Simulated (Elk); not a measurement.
# LiBr: what the settings do to the optical spectrum, part 2 of 2

How far do the settings move the optical read-outs of LiBr?

Elk 11.2.3 (patched build); DFT, LDA, all-electron APW+lo, Dirac cores, scalar-relativistic bands, independent-particle optical response without local fields.

So far. Step 7 (Functional PBE): ε∞ goes from 3.88 to 3.73 and the main peak goes from 7.63 to 7.86 eV, at about the same cost with the bands' step included (this step alone took 1 s, against 0.96 s). Step 8 (Ground state with TB-mBJ): With TB-mBJ the gap on the mesh is 6.73 eV, against 4.64 eV in the first ground state.

**9. Functional TB-mBJ**

TB-mBJ opens gaps towards measured values at semilocal cost, and tends to narrow the bands.

This step: DFT, mBJ, all-electron APW+lo, Dirac cores, scalar-relativistic bands, independent-particle optical response without local fields (Elk 11.2.3 (patched build)).

The input, elk.in:

```
tasks
  121

optcomp
  1 1

xctype
  100 208 12

metagga
  .true.

nempty
  12

lorbcnd
  .true.

rgkmax
  7.0

swidth
  0.0055124

wplot
  400 100 0
  0.0 0.58799

sppath
  './'

avec
  0.000000000000 5.197975164702 5.197975164702
  5.197975164702 0.000000000000 5.197975164702
  5.197975164702 5.197975164702 0.000000000000

atoms
  2
  'Br.in'
  1
  0.500000000000 0.500000000000 0.500000000000   0.000 0.000 0.000
  'Li.in'
  1
  0.000000000000 0.000000000000 0.000000000000   0.000 0.000 0.000

ngridk
  10 10 10
```

Launch:

```
> OMP_NUM_THREADS=4 elk
```

Numbers of over 12 decimals in the logs are rounded to 6 here.

The program printed:

```text
┌─────────────────────────────────┐
│ Elk code version 11.2.3 started │
└─────────────────────────────────┘

Info(readinput): parameters set by metagga option
 lmaxi : 2
 gmaxvr :    16.00000000
 nrmtscf :    3.000000000
 msmgmt : 4
 epspot :    1000000.000
 epsengy :   0.1000000000E-05
 rminall :   0.1000000000E-04

┌────────────────────┐
│ Current task : 121 │
└────────────────────┘

Info(findsymcrys): atomic basis shift (lattice) :
  0.5000000000      0.5000000000      0.5000000000
See GEOMETRY.OUT for new atomic positions

Info(dielectric):
 dielectric tensor written to EPSILON_ij.OUT
 optical conductivity written to SIGMA_ij.OUT
 for components
  i = 1, j = 1

┌──────────────────┐
│ Elk code stopped │
└──────────────────┘
```

It took 1.1 s on 4 threads of Arm Neoverse V2, shared host; peak memory 0.05 GiB; 4.2 s of CPU time.

Read-outs, printed or worked out from the files:

* electronic dielectric constant ε∞, mean over x, y and z (by symmetry where fewer were run): 3.062
* main peak of Im epsilon, first axis: 9.229 eV

TB-mBJ gaps from this build of Elk lie 0.1 to 0.25 eV off published all-electron values in test cases.

The runs together. Table of Im ε by photon energy; read off at these points:

```csv
photon energy (eV),base run,functional TB-mBJ
0.00,0,0
0.50,0.00703,0.00311
1.00,0.0145,0.00634
1.50,0.0229,0.00979
2.00,0.0330,0.0136
2.50,0.0459,0.0180
3.00,0.0636,0.0232
3.50,0.0906,0.0296
4.00,0.139,0.0377
4.50,0.296,0.0485
5.00,0.930,0.0638
5.50,2.02,0.0872
6.00,4.50,0.128
6.12,5.27,0.142
6.50,4.67,0.227
7.00,6.58,0.651
7.50,7.54,1.87
7.64,8.21,2.24
8.00,4.02,4.31
8.50,6.98,4.51
8.80,7.93,7.03
9.00,7.07,6.03
9.24,5.84,7.90
9.50,5.16,4.93
10.00,4.38,6.09
10.28,3.98,7.04
10.50,3.80,6.71
11.00,2.82,5.29
11.50,1.95,4.21
12.00,1.59,3.51
12.50,0.804,2.37
13.00,0.997,2.04
13.50,0.690,1.57
14.00,0.686,0.981
14.50,0.645,0.923
15.00,0.763,0.751
15.50,0.662,0.777
```

ε∞ goes from 3.88 to 3.06 and the main peak goes from 7.63 to 9.23 eV, at 2.4 times the base run's time with the bands' step included (this step alone took 1.1 s, against 0.96 s).

**10. RPA with local fields, TB-mBJ**

Local fields let the induced charge screen the field inside the cell, which as a rule lowers ε, most along directions where the density is uneven.

This step: DFT, mBJ, all-electron APW+lo, Dirac cores, scalar-relativistic bands, RPA, optical limit (Elk 11.2.3 (patched build)).

Edit elk.in of step 9 so:

```diff
@@ -1,3 +1,9 @@
 tasks
-  121
+  320
+
+fxctype
+  1
+
+gmaxrf
+  2.0
```

Launch:

```
> OMP_NUM_THREADS=4 elk
```

The program printed:

```text
┌─────────────────────────────────┐
│ Elk code version 11.2.3 started │
└─────────────────────────────────┘

Info(readinput): parameters set by metagga option
 lmaxi : 2
 gmaxvr :    16.00000000
 nrmtscf :    3.000000000
 msmgmt : 4
 epspot :    1000000.000
 epsengy :   0.1000000000E-05
 rminall :   0.1000000000E-04

┌────────────────────┐
│ Current task : 320 │
└────────────────────┘

Info(findsymcrys): atomic basis shift (lattice) :
  0.5000000000      0.5000000000      0.5000000000
See GEOMETRY.OUT for new atomic positions

Info(tddftlr):
 Dielectric tensor written to EPSILON_TDDFT_ij.OUT
 Inverse written to EPSINV_TDDFT_ij.OUT
 Macroscopic part written to EPSM_TDDFT_ij.OUT
 for components
  i = 1, j = 1

 Faraday angle parameters Δδ and Δβ written to FARADAY.OUT
 MOKE Kerr angle written to KERR_TDDFT.OUT
 Magnetic linear dichroism (MLD) spectrum written to MLD.OUT

 Note that the q-vector is zero and therefore the head of the
 tensor is a 3 × 3 matrix and the wings are 3 × ngrf matrices

┌──────────────────┐
│ Elk code stopped │
└──────────────────┘
```

Elapsed: 1.8 min, on 4 threads; peak memory 0.1 GiB.

Read-outs, printed or worked out from the files:

| Item | Value |
| --- | --- |
| electronic dielectric constant ε∞, mean over x, y and z (by symmetry where fewer were run) | 2.550 |
| main peak of Im epsilon, first axis | 9.262 eV |

TB-mBJ gaps from this build of Elk lie 0.1 to 0.25 eV off published all-electron values in test cases.

The runs together. Table of Im ε by photon energy; read off at these points:

```
photon energy (eV)  functional TB-mBJ  RPA with local fields, TB-mBJ
              0.00                  0                              -
              0.50            0.00311                        0.00214
              1.00            0.00634                        0.00435
              1.50            0.00979                        0.00672
              2.00             0.0136                        0.00934
              2.50             0.0180                         0.0123
              3.00             0.0232                         0.0159
              3.50             0.0296                         0.0203
              4.00             0.0377                         0.0259
              4.50             0.0485                         0.0335
              5.00             0.0638                         0.0442
              5.50             0.0872                         0.0610
              6.00              0.128                         0.0910
              6.50              0.227                          0.172
              7.00              0.651                          0.542
              7.50               1.87                           1.51
              8.00               4.31                           3.38
              8.50               4.51                           2.95
              8.76               7.16                           4.53
              9.00               6.03                           3.76
              9.24               7.90                           5.04
              9.28               7.56                           5.06
              9.50               4.93                           3.00
             10.00               6.09                           2.58
             10.28               7.04                           2.65
             10.50               6.71                           2.68
             11.00               5.29                           3.22
             11.50               4.21                           2.79
             12.00               3.51                           2.77
             12.50               2.37                           2.64
             13.00               2.04                           2.48
             13.50               1.57                           2.08
             14.00              0.981                           2.13
             14.50              0.923                           1.14
             15.00              0.751                          0.897
             15.50              0.777                          0.985
```

Against “functional TB-mBJ”: ε∞ goes from 3.06 to 2.55 and the main peak goes from 9.23 to 9.26 eV, at 7.2 times that run's time with the bands' step included (this step alone took 1.8 min, against 1.1 s).

**11. Bootstrap kernel, TB-mBJ**

A long-range kernel whose strength is iterated with ε.

This step: DFT, mBJ, all-electron APW+lo, Dirac cores, scalar-relativistic bands, linear-response TDDFT with the bootstrap kernel, optical limit (Elk 11.2.3 (patched build)).

Edit elk.in of step 10 so:

```diff
@@ -4,3 +4,3 @@
 fxctype
-  1
+  210
```

Launch:

```
> OMP_NUM_THREADS=4 elk
```

The program printed:

```text
┌─────────────────────────────────┐
│ Elk code version 11.2.3 started │
└─────────────────────────────────┘

Info(readinput): parameters set by metagga option
 lmaxi : 2
 gmaxvr :    16.00000000
 nrmtscf :    3.000000000
 msmgmt : 4
 epspot :    1000000.000
 epsengy :   0.1000000000E-05
 rminall :   0.1000000000E-04

┌────────────────────┐
│ Current task : 320 │
└────────────────────┘

Info(findsymcrys): atomic basis shift (lattice) :
  0.5000000000      0.5000000000      0.5000000000
See GEOMETRY.OUT for new atomic positions
Info(tddftlr): done 10 bootstrap iterations
 head of matrix v⁻¹⸍² f_xc v⁻¹⸍² :   0.2367787569
  multiplied by -4π gives α :   -2.975449613

Info(tddftlr):
 Dielectric tensor written to EPSILON_TDDFT_ij.OUT
 Inverse written to EPSINV_TDDFT_ij.OUT
 Macroscopic part written to EPSM_TDDFT_ij.OUT
 for components
  i = 1, j = 1

 Faraday angle parameters Δδ and Δβ written to FARADAY.OUT
 MOKE Kerr angle written to KERR_TDDFT.OUT
 Magnetic linear dichroism (MLD) spectrum written to MLD.OUT

 Note that the q-vector is zero and therefore the head of the
 tensor is a 3 × 3 matrix and the wings are 3 × ngrf matrices

┌──────────────────┐
│ Elk code stopped │
└──────────────────┘
```

The job ended after 1.8 min (4 threads; peak memory 0.1 GiB; 7.1 min of CPU time).

This step gave:

```
electronic dielectric constant ε∞, mean over x, y and z (by symmetry where fewer were run) : 2.934
main peak of Im epsilon, first axis                                                        : 7.844 eV
```

TB-mBJ gaps from this build of Elk lie 0.1 to 0.25 eV off published all-electron values in test cases.

The Im ε has structure finer than the step of the table below, so its rows give means over 0.5 eV, whole bins alone (the curve runs from 0.0400 to 16.0 eV). Peaks (eV: height): RPA with local fields, TB-mBJ 8.00: 3.38, 8.76: 4.54, 9.28: 5.06, 11.04: 3.25; bootstrap kernel, TB-mBJ 7.84: 8.12, 8.56: 6.66.

The runs together. Im ε against photon energy; means over each step:

```
photon energy (eV)  RPA with local fields, TB-mBJ  bootstrap kernel, TB-mBJ
               0.5                        0.00214                   0.00336
               1.0                        0.00436                   0.00687
               1.5                        0.00673                    0.0107
               2.0                        0.00936                    0.0150
               2.5                         0.0124                    0.0201
               3.0                         0.0159                    0.0263
               3.5                         0.0203                    0.0343
               4.0                         0.0260                    0.0451
               4.5                         0.0336                    0.0605
               5.0                         0.0445                    0.0843
               5.5                         0.0615                     0.125
               6.0                         0.0926                     0.211
               6.5                          0.185                     0.521
               7.0                          0.542                      2.05
               7.5                           1.46                      5.87
               8.0                           2.95                      6.38
               8.5                           3.31                      5.59
               9.0                           4.22                      4.28
               9.5                           3.38                      2.57
              10.0                           2.53                      2.60
              10.5                           2.79                      3.03
              11.0                           3.18                      2.98
              11.5                           2.90                      2.53
              12.0                           2.77                      2.43
              12.5                           2.64                      2.05
              13.0                           2.42                      1.90
              13.5                           2.16                      1.60
              14.0                           1.94                      1.31
              14.5                           1.13                     0.853
              15.0                          0.987                     0.782
              15.5                          0.930                     0.769
```

Against “RPA with local fields, TB-mBJ”: ε∞ goes from 2.55 to 2.93 and the main peak, at 9.26 eV before, now lies at 7.84 eV, at about the same cost with the bands' step included (this step alone took 1.8 min, against 1.8 min).

**12. Ground state with TB-mBJ and spin-orbit coupling**

This step: DFT, mBJ, all-electron APW+lo, Dirac cores, scalar-relativistic bands with second-variational spin-orbit coupling, ground state (Elk 11.2.3 (patched build)).

Edit elk.in of step 11 so:

```diff
@@ -1,12 +1,4 @@
 tasks
-  320
-
-fxctype
-  210
-
-gmaxrf
-  2.0
-
-optcomp
-  1 1
+  1
+  120
 
@@ -27,8 +19,16 @@
 
+spinorb
+  .true.
+
+cmagz
+  .true.
+
 swidth
-  0.0055124
+  0.0018375
 
-wplot
-  400 100 0
-  0.0 0.58799
+maxscl
+  100
+
+epsengy
+  1e-05
```

Launch:

```
> OMP_NUM_THREADS=4 elk
```

The program printed:

```text
  species : 2 (Li)
   atom 1                    :  -0.1378318895E-25
 total in muffin-tins        :  -0.2162302290E-24
 total moment                :  -0.2343621296E-24

Tran-Blaha '09 constant c :    1.295613315

RMS change in Kohn-Sham potential (target) :   0.8468762693E-01 (   1000000.000    )
Absolute change in total energy (target)   :   0.3560964524E-04 (  0.1000000000E-04)

[... 1 loops left out ...]

┌─────────────────┐
│ Loop number : 4 │
└─────────────────┘

Energies :
 Fermi                       :     0.79547023969875E-01
[...]
total in muffin-tins        :    35.74284953
 total calculated charge     :    37.99998187
 total charge                :    38.00000000
 error                       :   0.1813006675E-04

Moments :
 interstitial                :   0.9950911172E-25
 muffin-tins
  species : 1 (Br)
   atom 1                    :  -0.3712742838E-24
  species : 2 (Li)
   atom 1                    :  -0.2348310984E-25
 total in muffin-tins        :  -0.3947573936E-24
 total moment                :  -0.2952482819E-24

Tran-Blaha '09 constant c :    1.295613214

┌──────────────────────────────┐
│ Self-consistent loop stopped │
└──────────────────────────────┘

Wrote STATE.OUT
[key lines of the parts left out:]
total energy                :     -2519.8276144487
```

Run time: 31 s. Hardware: 4 threads; peak memory 0.35 GiB.

Read-outs, printed or worked out from the files:

| Quantity | Value |
| --- | --- |
| Fermi energy | 2.165 eV |
| gap on the k-mesh | 6.568 eV |
| direct gap on the mesh | 6.568 eV |
| total moment | -2.95e-25 μB |

With TB-mBJ and spin-orbit coupling the gap on the mesh is 6.57 eV, against 4.64 eV in the first ground state.

**13. Spin-orbit coupling, TB-mBJ**

Does spin-orbit coupling matter here? It needs spinor wave functions, so it costs several times more.

This step: DFT, mBJ, all-electron APW+lo, Dirac cores, scalar-relativistic bands with second-variational spin-orbit coupling, independent-particle optical response without local fields (Elk 11.2.3 (patched build)).

Edit elk.in of step 12 so:

```diff
@@ -1,4 +1,6 @@
 tasks
-  1
-  120
+  121
+
+optcomp
+  1 1
 
@@ -26,9 +28,7 @@
 swidth
-  0.0018375
+  0.0055124
 
-maxscl
-  100
-
-epsengy
-  1e-05
+wplot
+  400 100 0
+  0.0 0.58799
```

Launch:

```
> OMP_NUM_THREADS=4 elk
```

The program printed:

```text
┌─────────────────────────────────┐
│ Elk code version 11.2.3 started │
└─────────────────────────────────┘

Info(readinput): parameters set by metagga option
 lmaxi : 2
 gmaxvr :    16.00000000
 nrmtscf :    3.000000000
 msmgmt : 4
 epspot :    1000000.000
 epsengy :   0.1000000000E-05
 rminall :   0.1000000000E-04

┌────────────────────┐
│ Current task : 121 │
└────────────────────┘

Warning(chksvso): spin-orbit splittings by the second variation are low [figures from our tests cut]: local-orbitals by j (lorbdm 7 and 8, zora) mend levels alone

Info(findsymcrys): atomic basis shift (lattice) :
  0.5000000000      0.5000000000      0.5000000000
See GEOMETRY.OUT for new atomic positions

Info(dielectric):
 dielectric tensor written to EPSILON_ij.OUT
 optical conductivity written to SIGMA_ij.OUT
 for components
  i = 1, j = 1

┌──────────────────┐
│ Elk code stopped │
└──────────────────┘
```

Run time: 3.6 s. Hardware: 4 threads; peak memory 0.05 GiB.

Numbers from this step:

| Property | Result |
| --- | --- |
| electronic dielectric constant ε∞, mean over x, y and z (by symmetry where fewer were run) | 3.064 |
| main peak of Im epsilon, first axis | 9.217 eV |

TB-mBJ gaps from this build of Elk lie 0.1 to 0.25 eV off published all-electron values in test cases.

The runs together. The Im ε by photon energy; read off at these points:

```
photon energy (eV)  functional TB-mBJ  spin-orbit coupling, TB-mBJ
              0.00                  0                            0
              0.50            0.00311                      0.00313
              1.00            0.00634                      0.00637
              1.50            0.00979                      0.00983
              2.00             0.0136                       0.0137
              2.50             0.0180                       0.0181
              3.00             0.0232                       0.0233
              3.50             0.0296                       0.0297
              4.00             0.0377                       0.0380
              4.50             0.0485                       0.0490
              5.00             0.0638                       0.0645
              5.50             0.0872                       0.0885
              6.00              0.128                        0.131
              6.50              0.227                        0.257
              7.00              0.651                        0.707
              7.50               1.87                         1.79
              8.00               4.31                         3.68
              8.50               4.51                         5.28
              8.76               7.16                         6.81
              9.00               6.03                         5.76
              9.20               7.80                         7.99
              9.24               7.90                         7.95
              9.50               4.93                         4.81
             10.00               6.09                         6.04
             10.28               7.04                         6.64
             10.50               6.71                         6.91
             11.00               5.29                         4.97
             11.50               4.21                         4.06
             12.00               3.51                         3.50
             12.50               2.37                         2.34
             13.00               2.04                         1.99
             13.50               1.57                         1.61
             14.00              0.981                         1.03
             14.50              0.923                        0.907
             15.00              0.751                        0.804
             15.50              0.777                        0.799
```

Against “functional TB-mBJ”: ε∞ stays at 3.06 and the main peak hardly moves (9.229 to 9.217 eV), at 2.0 times that run's time with the bands' step included (this step alone took 3.6 s, against 1.1 s).

**14. Runs side by side**

Times include the step that made the bands; memory is that of the last step alone.

Times are for 4 threads of Arm Neoverse V2, shared host. The runs compared:

```csv
no.,run,"electronic dielectric constant ε∞, mean over x, y and z (by symmetry where fewer were run)","main peak of Im epsilon, first axis (eV)",time,memory (GiB)
1,independent particles,3.877,7.633,7 s,0.04
2,RPA with local fields,3.302,7.677,76 s,0.06
3,bootstrap kernel,3.784,6.016,76 s,0.06
4,functional PBE,3.725,7.859,8.6 s,0.04
5,functional TB-mBJ,3.062,9.229,17 s,0.05
6,"RPA with local fields, TB-mBJ",2.550,9.262,2.1 min,0.1
7,"bootstrap kernel, TB-mBJ",2.934,7.844,2.1 min,0.1
8,"spin-orbit coupling, TB-mBJ",3.064,9.217,35 s,0.05
```

**15. What came out**

| Property | Result |
| --- | --- |
| electronic dielectric constant ε∞, mean over x, y and z (by symmetry where fewer were run) (independent particles) | 3.88 |
| main peak of Im epsilon, first axis | 7.63 eV |

What this shows: ε∞ moves most in “RPA with local fields, TB-mBJ” (-34 %), “bootstrap kernel, TB-mBJ, local fields included” (-24 %) and “functional TB-mBJ” (-21 %). It changes by under 1 % in “spin-orbit coupling, TB-mBJ, against functional TB-mBJ”. On the mesh the gap is 4.64 eV and the least direct gap 4.64 eV. With PBE the gap on the mesh is 4.94 eV, against 4.64 eV in the first ground state. With TB-mBJ the gap on the mesh is 6.73 eV, against 4.64 eV in the first ground state. With TB-mBJ and spin-orbit coupling the gap on the mesh is 6.57 eV, against 4.64 eV in the first ground state. Across the runs of step 14 the electronic dielectric constant ε∞, mean over x, y and z (by symmetry where fewer were run) runs from 2.55 (RPA with local fields, TB-mBJ) to 3.88 (independent particles), while the wall time spans a factor of 18. In the base spectrum excitons and phonon-assisted transitions are missing, and so are local fields; LDA gaps are as a rule too small, which pulls the onset down and ε∞ up. Long-range and bootstrap kernels model the attraction of electron and hole only roughly. The sum runs over mesh points, so small or evenly spaced maxima can still be ripples of the mesh.

[Machine, clock and banner lines and Python warnings are left out of the logs.]

[Logs are printed without paths, hosts, clocks, repeated set-up lines and the standing remarks that a program may print on its own settings, such as how far it seeks lower states.]

[Hosts, paths, dates, database ids (printed as entryN), source tags and the programs' standing remarks are cut or masked in the printed files.]
